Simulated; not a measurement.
# IrS (model structure) sheet: optical absorption

A sheet has no bulk dielectric constant, so the results for IrS (model structure) are given per area. The cell was made here by substitution or stacking, whether or not such a phase is known.

Program: an electronic-structure code. Level of theory: DFT, PBE, plane-wave PAW, default files, scalar-relativistic, independent-particle optical response without local fields. Results are calculated unless marked as measured.

## Step 1: Set-up

The cell holds 4 atoms: 2 Ir and 2 S. Its edges and angles: a = 3.835 Å, b = 3.835 Å, c = 28.785 Å, α = 90.0°, β = 90.0°, γ = 90.0°. All Co replaced by Ir in a single layer of CoS. Vacuum lies along c. The height across the vacuum is the one that the program set for its solve, not the one typed.

As a file:

```cif
data_structure
_symmetry_space_group_name_H-M 'P 1'
_symmetry_Int_Tables_number 1
_cell_length_a 3.8351
_cell_length_b 3.8351
_cell_length_c 28.7855
_cell_angle_alpha 90.000
_cell_angle_beta 90.000
_cell_angle_gamma 90.000
_cell_volume 423.38
loop_
_atom_site_label
_atom_site_type_symbol
_atom_site_fract_x
_atom_site_fract_y
_atom_site_fract_z
_atom_site_occupancy
Ir1 Ir 0.50000 0.00000 0.31883 1
Ir2 Ir 0.00000 0.50000 0.31883 1
S3 S 0.00000 0.00000 0.36212 1
S4 S 0.50000 0.50000 0.27553 1
```

## Step 2: Relaxation

Spectra hang on bond lengths, so the cell is first brought to its minimum.

This step: DFT, PBE, plane-wave PAW, default files, scalar-relativistic, relaxation.

input.yaml

```yaml
crystal:
  lattice:
    - [3.83513095, 0.0, 0.0]
    - [0.0, 3.83513095, 0.0]
    - [0.0, 0.0, 18.35510495]
  atoms:
    - { symbol: Ir, position: [0.5, 0.0, 0.5] }
    - { symbol: Ir, position: [0.0, 0.5, 0.5] }
    - { symbol: S, position: [0.0, 0.0, 0.56790321] }
    - { symbol: S, position: [0.5, 0.5, 0.43209679] }
  periodic: [true, true, false]
kpoints:
  mp_grid: { grid: [7, 7, 1] }
scf:
  occupations: { method: fermi_dirac, width: 0.05 }
hamiltonian:
  xc: pbe
  pseudopotentials: { kind: paw }
output:
  forces: true
  stress: true
relax:
  f_tol: 0.02
  max_steps: 50
  cell: {}
```

The run is started by

```console
$ dft run input.yaml --threads 4 --pin off --max-ram 8192MiB --backend cpu --events-out ev --progress --plain --runs-dir out
```

Numbers of over 12 decimals in the logs are rounded to 6 here.

What it wrote:

```text
Warning: crystal.periodic: the lattice vector that does not repeat stood 0.000° off the slab's normal, 18.355 Å along it as the deck builds it. The run solves the slab on a vector along the normal, 28.785 Å long, with every atom where it was (on the deck's vector they left 15.86 Å outside them, and the widest stretch free of ions among them is 1.25 Å). A fractional position that the run reports is one of the run's ce [...]
crystal.periodic: the lattice vector that does not repeat stood 0.000° off the slab's normal, 18.355 Å along it as the deck builds it. The run solves the slab on a vector along the normal, 28.785 Å long, with every atom where it was (on the deck's vector they left 15.86 Å outside them, and the widest stretch free of ions among them is 1.25 Å). A fractional position that the run reports is one of the run's cell, which [...]
Engine: dft, x86_64-unknown-linux-gnu
Pseudopotentials: kind: paw
Pseudopotential: Ir, paw, valence charge 17, recommended cutoff 420 eV (normal), Ir.paw
Pseudopotential: S, paw, valence charge 6, recommended cutoff 420 eV (normal), S.paw
Functional definition: PBE
  parameter kappa = 0.804
  parameter beta = 0.066725
  exchange = pbe_x(kappa = kappa, mu = beta*pi^2/3)
  correlation = pbe_c(beta = beta)
Crystal: 4 atoms, lattice volume = 423.383 Å³
Basis set: ecut = 420 eV, 8297 PW (Γ), exchange–correlation on 54×54×400 points (8 copies of the dense FFT grid, shifted against one another)
Bands: 28, of which v1, the nominal top of the filled ones, is band 23 counted from 1 (22 counted from 0)
Symmetry: 16 space group operations
Space group: P4/nmm (ITA 129), of the structure as read, at distance tolerance 7.5e-5 Å
k-points: 10 of 49
Non-local potential: Ir, projectors of the file, l = 0: 3, l = 1: 2, l = 2: 2, l = 3: 1
Non-local potential: S, projectors of the file, l = 0: 2, l = 1: 2, l = 2: 2
PAW form: soft (Blöchl's): semilocal exchange-correlation on the pseudo side does not see the compensation charge
PAW one-centre angular grid: Ir, 590 points (default); XC on 64 Gauss nodes
PAW one-centre angular grid: S, 110 points (default); XC on 64 Gauss nodes
Initial density: superposition of atomic densities (neutral atoms: chi_scale 0, normalization atom), corrected by the library's trained network
Initial wavefunctions: pseudopotential atomic-orbital guess
Functional: x = pbe(κ = 0.804, μ = 0.219515), c = pbe(β = 0.066725)
SCF iter   1: F=—  HF=-25674.071594 eV  |F-HF|=—  |Δ(HF+E_count)|=         —  Δρ=3.37e-3  dr2=4.13e-2  ethr=1.77e-3  ⟨swp⟩=14.5  Hψ=2364  notcnv=0
preconditioner: auto → LDOS  [insulator: Δε(μ)=0.138 eV  Ē_g=8.529 eV  σ=0.050 eV  W_gap=0.60  n_scr=52 (ndim 8)  ℏωp=9.9 eV  f_vac=0.799  D(μ)=2.65/eV (n_scr^D=8)  ε∞_Penn≈2.3  β→1.0]
SCF iter   2: F=—  HF=-25674.064757 eV  |F-HF|=—  |Δ(HF+E_count)|=   6.84e-3  Δρ=1.43e-3  dr2=5.22e-3  ethr=8.98e-5  ⟨swp⟩=4.6  Hψ=885  notcnv=0
SCF iter   3: F=—  HF=-25674.063141 eV  |F-HF|=—  |Δ(HF+E_count)|=   1.62e-3  Δρ=2.30e-4  dr2=3.05e-4  ethr=1.14e-5  ⟨swp⟩=3.4  Hψ=704  notcnv=0
SCF iter   4: F=—  HF=-25674.063177 eV  |F-HF|=—  |Δ(HF+E_count)|=   3.63e-5  Δρ=7.92e-5  dr2=3.24e-5  ethr=6.62e-7  ⟨swp⟩=3.3  Hψ=661  notcnv=0
SCF iter   5: F=—  HF=-25674.062707 eV  |F-HF|=—  |Δ(HF+E_count)|=   4.70e-4  Δρ=1.83e-5  dr2=1.16e-6  ethr=7.05e-8  ⟨swp⟩=3.4  Hψ=666  notcnv=0
SCF iter   6: F=-25674.062708 eV  HF=-25674.062708 eV  |F-HF|=7.25e-8  |Δ(HF+E_count)|=   1.07e-6  Δρ=3.97e-6  dr2=6.48e-8  ethr=2.17e-10  ⟨swp⟩=8.9  Hψ=1776  notcnv=0
SCF 1 converged in 6 iterations: F = -25674.062708 eV  dr2 = 6.48e-8
  greatest PAW one-centre occupation: 1.000 electrons in one spin orbital (limit 2), on the Ir atom at site 1 (counted from 0), in its partial waves of l = 0
relax step   1: F+E_penalty+E_count = -25674.06270849 eV  Δ(F+E_penalty+E_count) = +0.000e0 eV  max|allowed force component| = 2.671e0 eV/Å  Δτ_max = 0.0000 Å  P = +7.200 N/m  Ω = 423.383 Å³  fix = [c, alpha, beta]  reactions: c +0.000 N/m  (6 SCF iters, dr2 threshold 1.00e-7 eV, accepted)
Crystal: 4 atoms, lattice volume = 428.099 Å³
Basis set: ecut = 420 eV, 8425 PW (Γ), exchange–correlation on 54×54×400 points (8 copies of the dense FFT grid, shifted against one another)
Initial density: handed on by an earlier stage of this run
Initial wavefunctions: those handed on with the density
iter 1 solved again at ethr=1.60e-4 eV; its pass at ethr=3.10e-3 eV (dr2=7.34e-2 eV) is discarded
SCF iter   1: F=—  HF=-25674.431273 eV  |F-HF|=—  |Δ(HF+E_count)|=         —  Δρ=4.03e-3  dr2=7.66e-2  ethr=1.60e-4  ⟨swp⟩=3.0  Hψ=2155  notcnv=0
preconditioner: auto → LDOS  [metal: Δε(μ)=0.040 eV  Ē_g=7.921 eV  σ=0.050 eV  W_gap=0.20  n_scr=52 (ndim 8)  ℏωp=9.8 eV  f_vac=0.794  D(μ)=4.25/eV (n_scr^D=12)  β→1.0]
SCF iter   2: F=—  HF=-25674.414893 eV  |F-HF|=—  |Δ(HF+E_count)|=   1.64e-2  Δρ=1.56e-3  dr2=1.12e-2  ethr=1.60e-4  ⟨swp⟩=2.9  Hψ=494  notcnv=0
SCF iter   3: F=—  HF=-25674.413093 eV  |F-HF|=—  |Δ(HF+E_count)|=   1.80e-3  Δρ=5.89e-4  dr2=3.31e-3  ethr=2.44e-5  ⟨swp⟩=4.0  Hψ=793  notcnv=0
SCF iter   4: F=—  HF=-25674.412501 eV  |F-HF|=—  |Δ(HF+E_count)|=   5.91e-4  Δρ=3.00e-4  dr2=8.01e-4  ethr=7.20e-6  ⟨swp⟩=3.2  Hψ=498  notcnv=0
SCF iter   5: F=—  HF=-25674.412364 eV  |F-HF|=—  |Δ(HF+E_count)|=   1.37e-4  Δρ=6.68e-5  dr2=5.82e-5  ethr=1.74e-6  ⟨swp⟩=3.4  Hψ=541  notcnv=0
SCF iter   6: F=—  HF=-25674.411902 eV  |F-HF|=—  |Δ(HF+E_count)|=   4.62e-4  Δρ=1.60e-5  dr2=2.05e-6  ethr=1.27e-7  ⟨swp⟩=3.5  Hψ=620  notcnv=0
SCF iter   7: F=-25674.411904 eV  HF=-25674.411904 eV  |F-HF|=7.99e-8  |Δ(HF+E_count)|=   1.63e-6  Δρ=2.98e-6  dr2=5.05e-8  ethr=8.70e-10  ⟨swp⟩=8.1  Hψ=1542  notcnv=0
SCF 2 converged in 7 iterations: F = -25674.411904 eV  dr2 = 5.05e-8
relax step   2: F+E_penalty+E_count = -25674.41190365 eV  Δ(F+E_penalty+E_count) = -3.492e-1 eV  max|allowed force component| = 1.759e-2 eV/Å  Δτ_max = 0.1208 Å  P = +0.850 N/m  Ω = 428.099 Å³  energy of the carried Pulay correction = -2.422e-4 eV  fix = [c, alpha, beta]  reactions: c +0.000 N/m  (7 SCF iters, dr2 threshold 4.00e-7 eV, accepted)
Crystal: 4 atoms, lattice volume = 433.083 Å³
Basis set: ecut = 420 eV, 8529 PW (Γ), exchange–correlation on 54×54×400 points (8 copies of the dense FFT grid, shifted against one another)
iter 1 solved again at ethr=3.55e-6 eV; its pass at ethr=3.10e-3 eV (dr2=1.63e-3 eV) is discarded
SCF iter   1: F=—  HF=-25674.415654 eV  |F-HF|=—  |Δ(HF+E_count)|=         —  Δρ=4.87e-4  dr2=1.58e-3  ethr=3.55e-6  ⟨swp⟩=3.6  Hψ=2091  notcnv=0
preconditioner: auto → LDOS  [metal: Δε(μ)=0.136 eV  Ē_g=7.868 eV  σ=0.050 eV  W_gap=0.45  n_scr=52 (ndim 8)  ℏωp=9.8 eV  f_vac=0.796  D(μ)=4.34/eV (n_scr^D=12)  β→1.0]
SCF iter   2: F=—  HF=-25674.415351 eV  |F-HF|=—  |Δ(HF+E_count)|=   3.03e-4  Δρ=3.22e-4  dr2=5.08e-4  ethr=3.44e-6  ⟨swp⟩=3.3  Hψ=625  notcnv=0
SCF iter   3: F=—  HF=-25674.415229 eV  |F-HF|=—  |Δ(HF+E_count)|=   1.22e-4  Δρ=7.69e-5  dr2=9.14e-5  ethr=1.10e-6  ⟨swp⟩=3.1  Hψ=593  notcnv=0
SCF iter   4: F=—  HF=-25674.414769 eV  |F-HF|=—  |Δ(HF+E_count)|=   4.60e-4  Δρ=4.45e-5  dr2=1.64e-5  ethr=1.99e-7  ⟨swp⟩=2.7  Hψ=527  notcnv=0
SCF iter   5: F=—  HF=-25674.414768 eV  |F-HF|=—  |Δ(HF+E_count)|=   9.13e-7  Δρ=8.73e-6  dr2=9.34e-7  ethr=3.57e-8  ⟨swp⟩=3.4  Hψ=524  notcnv=0
SCF iter   6: F=-25674.414769 eV  HF=-25674.414769 eV  |F-HF|=5.89e-8  |Δ(HF+E_count)|=   5.41e-7  Δρ=2.52e-6  dr2=3.85e-8  ethr=8.70e-10  ⟨swp⟩=7.5  Hψ=1388  notcnv=0
SCF 3 converged in 6 iterations: F = -25674.414769 eV  dr2 = 3.85e-8
relax step   3: F+E_penalty+E_count = -25674.41476867 eV  Δ(F+E_penalty+E_count) = -2.865e-3 eV  max|allowed force component| = 3.061e-2 eV/Å  Δτ_max = 0.0104 Å  P = -0.166 N/m  Ω = 433.083 Å³  energy of the carried Pulay correction = -4.952e-4 eV  fix = [c, alpha, beta]  reactions: c +0.000 N/m  (6 SCF iters, dr2 threshold 4.00e-7 eV, accepted)
[...]
relax step   4: F+E_penalty+E_count = -25674.41513839 eV  Δ(F+E_penalty+E_count) = -3.697e-4 eV  max|allowed force component| = 4.005e-3 eV/Å  Δτ_max = 0.0036 Å  P = +0.002 N/m  Ω = 432.015 Å³  energy of the carried Pulay correction = -4.412e-4 eV  fix = [c, alpha, beta]  reactions: c +0.000 N/m  (6 SCF iters, dr2 threshold 5.86e-8 eV, accepted)
Initial wavefunctions: pseudopotential atomic-orbital guess (no wavefunctions were taken with the density)
iter 1 solved again at ethr=5.02e-7 eV; its pass at ethr=3.10e-3 eV (dr2=2.31e-4 eV) is discarded
SCF iter   1: F=—  HF=-25674.414774 eV  |F-HF|=—  |Δ(HF+E_count)|=         —  Δρ=5.44e-5  dr2=4.98e-7  ethr=5.02e-7  ⟨swp⟩=6.0  Hψ=3520  notcnv=0
preconditioner: auto → LDOS  [metal: Δε(μ)=0.028 eV  Ē_g=7.871 eV  σ=0.050 eV  W_gap=0.14  n_scr=52 (ndim 8)  ℏωp=9.8 eV  f_vac=0.795  D(μ)=4.32/eV (n_scr^D=12)  β→1.0]
SCF iter   2: F=—  HF=-25674.415490 eV  |F-HF|=—  |Δ(HF+E_count)|=   7.17e-4  Δρ=3.70e-6  dr2=2.80e-8  ethr=1.08e-9  ⟨swp⟩=5.0  Hψ=962  notcnv=0
SCF iter   3: F=—  HF=-25674.415490 eV  |F-HF|=—  |Δ(HF+E_count)|=   7.01e-7  Δρ=9.18e-7  dr2=2.67e-9  ethr=6.10e-11  ⟨swp⟩=3.3  Hψ=683  notcnv=0
SCF iter   4: F=—  HF=-25674.415490 eV  |F-HF|=—  |Δ(HF+E_count)|=   6.42e-7  Δρ=1.86e-7  dr2=1.77e-10  ethr=5.81e-12  ⟨swp⟩=3.5  Hψ=679  notcnv=0
SCF iter   5: F=—  HF=-25674.415490 eV  |F-HF|=—  |Δ(HF+E_count)|=   5.97e-8  Δρ=6.47e-8  dr2=2.91e-11  ethr=1.00e-12  ⟨swp⟩=11.2  Hψ=2212  notcnv=0
SCF iter   6: F=-25674.415490 eV  HF=-25674.415490 eV  |F-HF|=2.05e-9  |Δ(HF+E_count)|=   3.43e-9  Δρ=2.67e-8  dr2=5.31e-12  ethr=1.00e-12  ⟨swp⟩=9.0  Hψ=1650  notcnv=0
SCF 5 converged in 6 iterations: F = -25674.415490 eV  dr2 = 5.31e-12
relax step   5: F+E_penalty+E_count = -25674.41549047 eV  Δ(F+E_penalty+E_count) = -3.521e-4 eV  max|allowed force component| = 3.795e-3 eV/Å  Δτ_max = 0.0000 Å  P = -0.005 N/m  Ω = 432.015 Å³  fix = [c, alpha, beta]  reactions: c +0.000 N/m  stress off target by 4.63e-3 N/m on what of the cell is left free  SCF on the basis re-selected at this cell (its energy is not comparable with the rows above)  (6 SCF iters)
basis re-selected at this cell: Δ(F+E_penalty+E_count) = -3.521e-4 eV, ΔP = -0.006 N/m vs the last step (what re-selecting the basis moved, of the pressure what is left beyond the Pulay correction that the steps carried, after the strain that the cell walked since its last selection, with what the two solves' SCF thresholds leave and, on support functions, any second-order correction that the steps lacked; it is no m [...]
SCF converged after 6 iterations
Free energy (F): -25674.415490 eV
Harris-Foulkes:  -25674.415490 eV  (|F-HF|=2.05e-9)
Internal energy: -25674.383174 eV  (E = F + TS)
E sigma→0 (E₀):  -25674.399332 eV
Entropy (-TS):   -0.032317 eV (-8.079 meV/atom)
Fermi energy:    -4.098356 eV
--- Per-component energies (eV) ---
  E_band       = -1341.949057
  E_kinetic    = 1463.768404
  E_local      = -82883.945393  (includes V_loc(G=0)·N_el)
  E_nonlocal   = 203.206271
  E_hartree    = 40561.801289
  E_xc         = -728.641540
  E_vxc        = -773.024829  (∫ρ·V_xc dr)
  E_paw        = -19648.662880  (= ΣΔE_a)
  E_vpaw       = -475.556153  (= ΣTr[D̂ρ^β])
  E_aug_tail   = 0.000127  (compensation charges beyond the density's cutoff)
  E_ewald      = 35358.090548
  E_smearing   = -0.032317  (= −TS)
  E_closure    = -0.000000  (closes the sum)
  Σ components = -25674.415490   (vs F -25674.415490, Δ=0.00e0)
--- Forces (eV/Å), atoms counted from 1 ---
  atom   1  Ir     0.00000000     0.00000000     0.00000000
  atom   2  Ir     0.00000000     0.00000000    -0.00000000
  atom   3  S      0.00000000     0.00000000     0.00379478
  atom   4  S      0.00000000     0.00000000    -0.00379478
  max |Σ_I F_I| component: 4.04e-28 eV/Å
--- 2D stress c σ (N/m, compression-positive) ---
       -0.004629       0.000000       0.000000
        0.000000      -0.004629       0.000000
        0.000000       0.000000       0.000000
  P = ½ c Tr σ = -0.0046 N/m
--- Relaxed structure (4 steps of the walk, 4 accepted, 1 SCFs on fresh bases) ---
  F+E_penalty+E_count = -25674.41549047 eV   max|allowed force component| = 3.795e-3 eV/Å   (the final SCF, on the basis selected at the relaxed cell)
  cell:  # Å, volume = 432.0154 Å³
    - [3.874029, 0, 0.0]
    - [0, 3.874029, 0.0]
    - [0.0, 0.0, 28.785482]
  atoms:
    - { symbol: Ir, position: [0.5, 0, 0.318826] }
    - { symbol: Ir, position: [0, 0.5, 0.318826] }
    - { symbol: S, position: [0, 0, 0.366087] }
    - { symbol: S, position: [0.5, 0.5, 0.271565] }
```

Elapsed: 8.7 s, on 4 threads of Intel Xeon Platinum 8488C (Sapphire Rapids), shared host; peak memory 0.79 GiB; 32 s of CPU time.

With the open boundary the program solves in a cell lengthened to 28.8 Å along the normal; volumes below are of that cell.

Relaxation path:

```
step  energy less that of the first step (eV)  largest force component (eV/Å)  volume (Å³)
   1                                   0.0000                          2.6706       423.38
   2                                  -0.3492                          0.0176       428.10
   3                                  -0.3521                          0.0306       433.08
   4                                  -0.3524                          0.0040       432.02
  5*                                  -0.3528                          0.0038       432.02
```

Relaxation steps marked * repeat the geometry before them on a plane-wave basis chosen anew for their cell, so energy and pressure can jump there.

Forces are held to the 16 operations that the run works with; a distortion that breaks them can't arise in this run.

```
cell as run  before  after  change
      a (Å)   3.835  3.874  +1.0 %
      b (Å)   3.835  3.874  +1.0 %
```

The atoms that moved most (Å, along periodic axes as changes of fractional coordinates times the final cell, across vacuum about the mean position):

```
atom     dx     dy      dz  length
  S4  0.000  0.000  -0.114   0.114
  S3  0.000  0.000   0.114   0.114
```

The relaxed structure:

```xyz
4
Lattice="3.8740 0.0000 0.0000 0.0000 3.8740 0.0000 0.0000 0.0000 28.7855" Properties=species:S:1:pos:R:3
Ir    1.9370    0.0000    9.1776
Ir    0.0000    1.9370    9.1776
S     0.0000    0.0000   10.5380
S     1.9370    1.9370    7.8171
```

The relaxation ends with a largest force component of 0.0038 eV/Å.

## Step 3: Ground state and bands

First the ground state: is it a metal or has it a gap?

This step: DFT, PBE, plane-wave PAW, default files, scalar-relativistic, ground state.

The cell differs from the one that the last finished run ended in (c 28.785 → 17.720 Å).

input.yaml

```yaml
crystal:
  lattice:
    - [3.874029058, 0.0, 0.0]
    - [0.0, 3.874029058, 0.0]
    - [0.0, 0.0, 17.72]
  atoms:
    - { symbol: Ir, position: [0.5, 0.0, 0.5] }
    - { symbol: Ir, position: [0.0, 0.5, 0.5] }
    - { symbol: S, position: [0.0, 0.0, 0.5767735488] }
    - { symbol: S, position: [0.5, 0.5, 0.4232264512] }
kpoints:
  mp_grid: { grid: [7, 7, 1] }
  band_path:
    path: [[0.5, 0.5, 0.0], [0.0, 0.0, 0.0], [0.0, 0.5, 0.0], [0.5, 0.5, 0.0]]
    npoints: 20
scf:
  occupations: { method: fermi_dirac, width: 0.05 }
  n_extra_bands: 8
hamiltonian:
  xc: pbe
  pseudopotentials: { kind: paw }
output:
  forces: true
  stress: true
  populations: true
  write_bands: true
```

What it wrote:

```text
[...]
Crystal: 4 atoms, lattice volume = 265.944 Å³
Basis set: ecut = 420 eV, 5243 PW (Γ), exchange–correlation on 54×54×240 points (8 copies of the dense FFT grid, shifted against one another)
Bands: 31, of which v1, the nominal top of the filled ones, is band 23 counted from 1 (22 counted from 0)
Symmetry: 16 space group operations
[...]
k-points: 10 of 49
[...]
SCF iter   1: F=—  HF=-25674.422395 eV  |F-HF|=—  |Δ(HF+E_count)|=         —  Δρ=4.07e-3  dr2=3.56e-2  ethr=1.77e-3  ⟨swp⟩=8.9  Hψ=1709  notcnv=0  defer=1
[...]
SCF iter   7: F=-25674.415498 eV  HF=-25674.415497 eV  |F-HF|=1.57e-8  |Δ(HF+E_count)|=   3.85e-7  Δρ=4.04e-6  dr2=5.96e-8  ethr=2.17e-10  ⟨swp⟩=10.9  Hψ=1670  notcnv=0
SCF 1 converged in 7 iterations: F = -25674.415498 eV  dr2 = 5.96e-8
[...]
NSCF: frozen V_eff on 61 k-points
SCF converged after 7 iterations
Free energy (F): -25674.415498 eV
[...]
Internal energy: -25674.383181 eV  (E = F + TS)
E sigma→0 (E₀):  -25674.399339 eV
Entropy (-TS):   -0.032316 eV (-8.079 meV/atom)
Fermi energy:    0.863396 eV
[...]
--- Forces (eV/Å), atoms counted from 1 ---
  atom   1  Ir     0.00000000     0.00000000    -0.00000000
  atom   2  Ir     0.00000000     0.00000000     0.00000000
  atom   3  S      0.00000000     0.00000000     0.00384836
  atom   4  S      0.00000000     0.00000000    -0.00384836
  max |Σ_I F_I| component: 0.00e0 eV/Å
--- Stress (GPa, compression-positive) ---
       -0.002645       0.000000       0.000000
        0.000000      -0.002645       0.000000
        0.000000       0.000000       0.006320
  P = ⅓ Tr σ = 0.0003 GPa (0.003 kbar)
--- Band table (eV; the first three rows and the last of 10) ---
  k-point 0: bands = [... 19 lower, -0.2787, -0.0010, -0.0010, 0.3466, 1.5543, 1.6504, 2.1520, 2.1520, ... 4 higher]
  k-point 1: bands = [... 19 lower, -0.8118, -0.6753, -0.3342, 0.8591, 1.4766, 1.7858, 2.0998, 2.1668, ... 4 higher]
  k-point 2: bands = [... 19 lower, -1.5788, -1.4643, -1.3054, 1.0678, 1.3625, 1.6858, 1.9457, 2.9428, ... 4 higher]
  k-point 9: bands = [... 19 lower, -3.1123, -1.6097, -1.1599, -0.8063, -0.5575, 1.4004, 1.4660, 6.1110, ... 4 higher]
--- Löwdin populations: 4 sites ---
  site symbol       q [e]
     0     Ir     16.6187
     1     Ir     16.6187
     2      S      6.0758
     3      S      6.0758
  spilling = 0.013281 (of n_electrons = 46.000000)
```

It took 3 s on 4 threads; peak memory 0.7 GiB; 11 s of CPU time.

In the SCF lines HF is the Harris–Foulkes energy and dr2 the Hartree energy of the density residual, in eV; the loop may stop once dr2 is under the threshold and the program's other checks hold. Hψ counts applications of the Hamiltonian.

This step gave:

| Item | Value |
| --- | --- |
| free energy | -25674.4155 eV |
| Fermi energy | 0.8634 eV |
| electrons | 46 |
| symmetry operations | 16 |
| gap on the path | 0 eV |

There are states at the Fermi level within the smearing, so the occupations stay smeared and the carriers get a Drude term.

The electronic bands at the labelled points (eV, zero at the Fermi level; # counts the bands kept):

```
  point    #10    #11    #12    #13    #14   #15   #16   #17
      M  -3.91  -2.04  -2.04  -1.99  -1.99  0.59  0.59  5.49
halfway  -2.91  -2.48  -2.23  -0.02   0.18  0.65  0.67  2.94
      Γ  -1.14  -0.86  -0.86  -0.52   0.69  0.79  1.29  1.29
halfway  -2.20  -2.18  -1.88   0.17   0.50  0.88  1.13  1.82
      X  -3.60  -2.94  -2.94   0.46   0.46  0.73  0.73  3.35
halfway  -3.52  -2.62  -2.62  -0.68  -0.68  0.67  0.67  4.57
      M  -3.91  -2.04  -2.04  -1.99  -1.99  0.59  0.59  5.49
```

(Part 1 of 2 ends here.)

[Logs are printed without paths, hosts, clocks, repeated set-up lines and the standing remarks that a program may print on its own settings, such as how far it seeks lower states.]

[Hosts, paths, dates, database ids (printed as entryN), source tags and the programs' standing remarks are cut or masked in the printed files.]
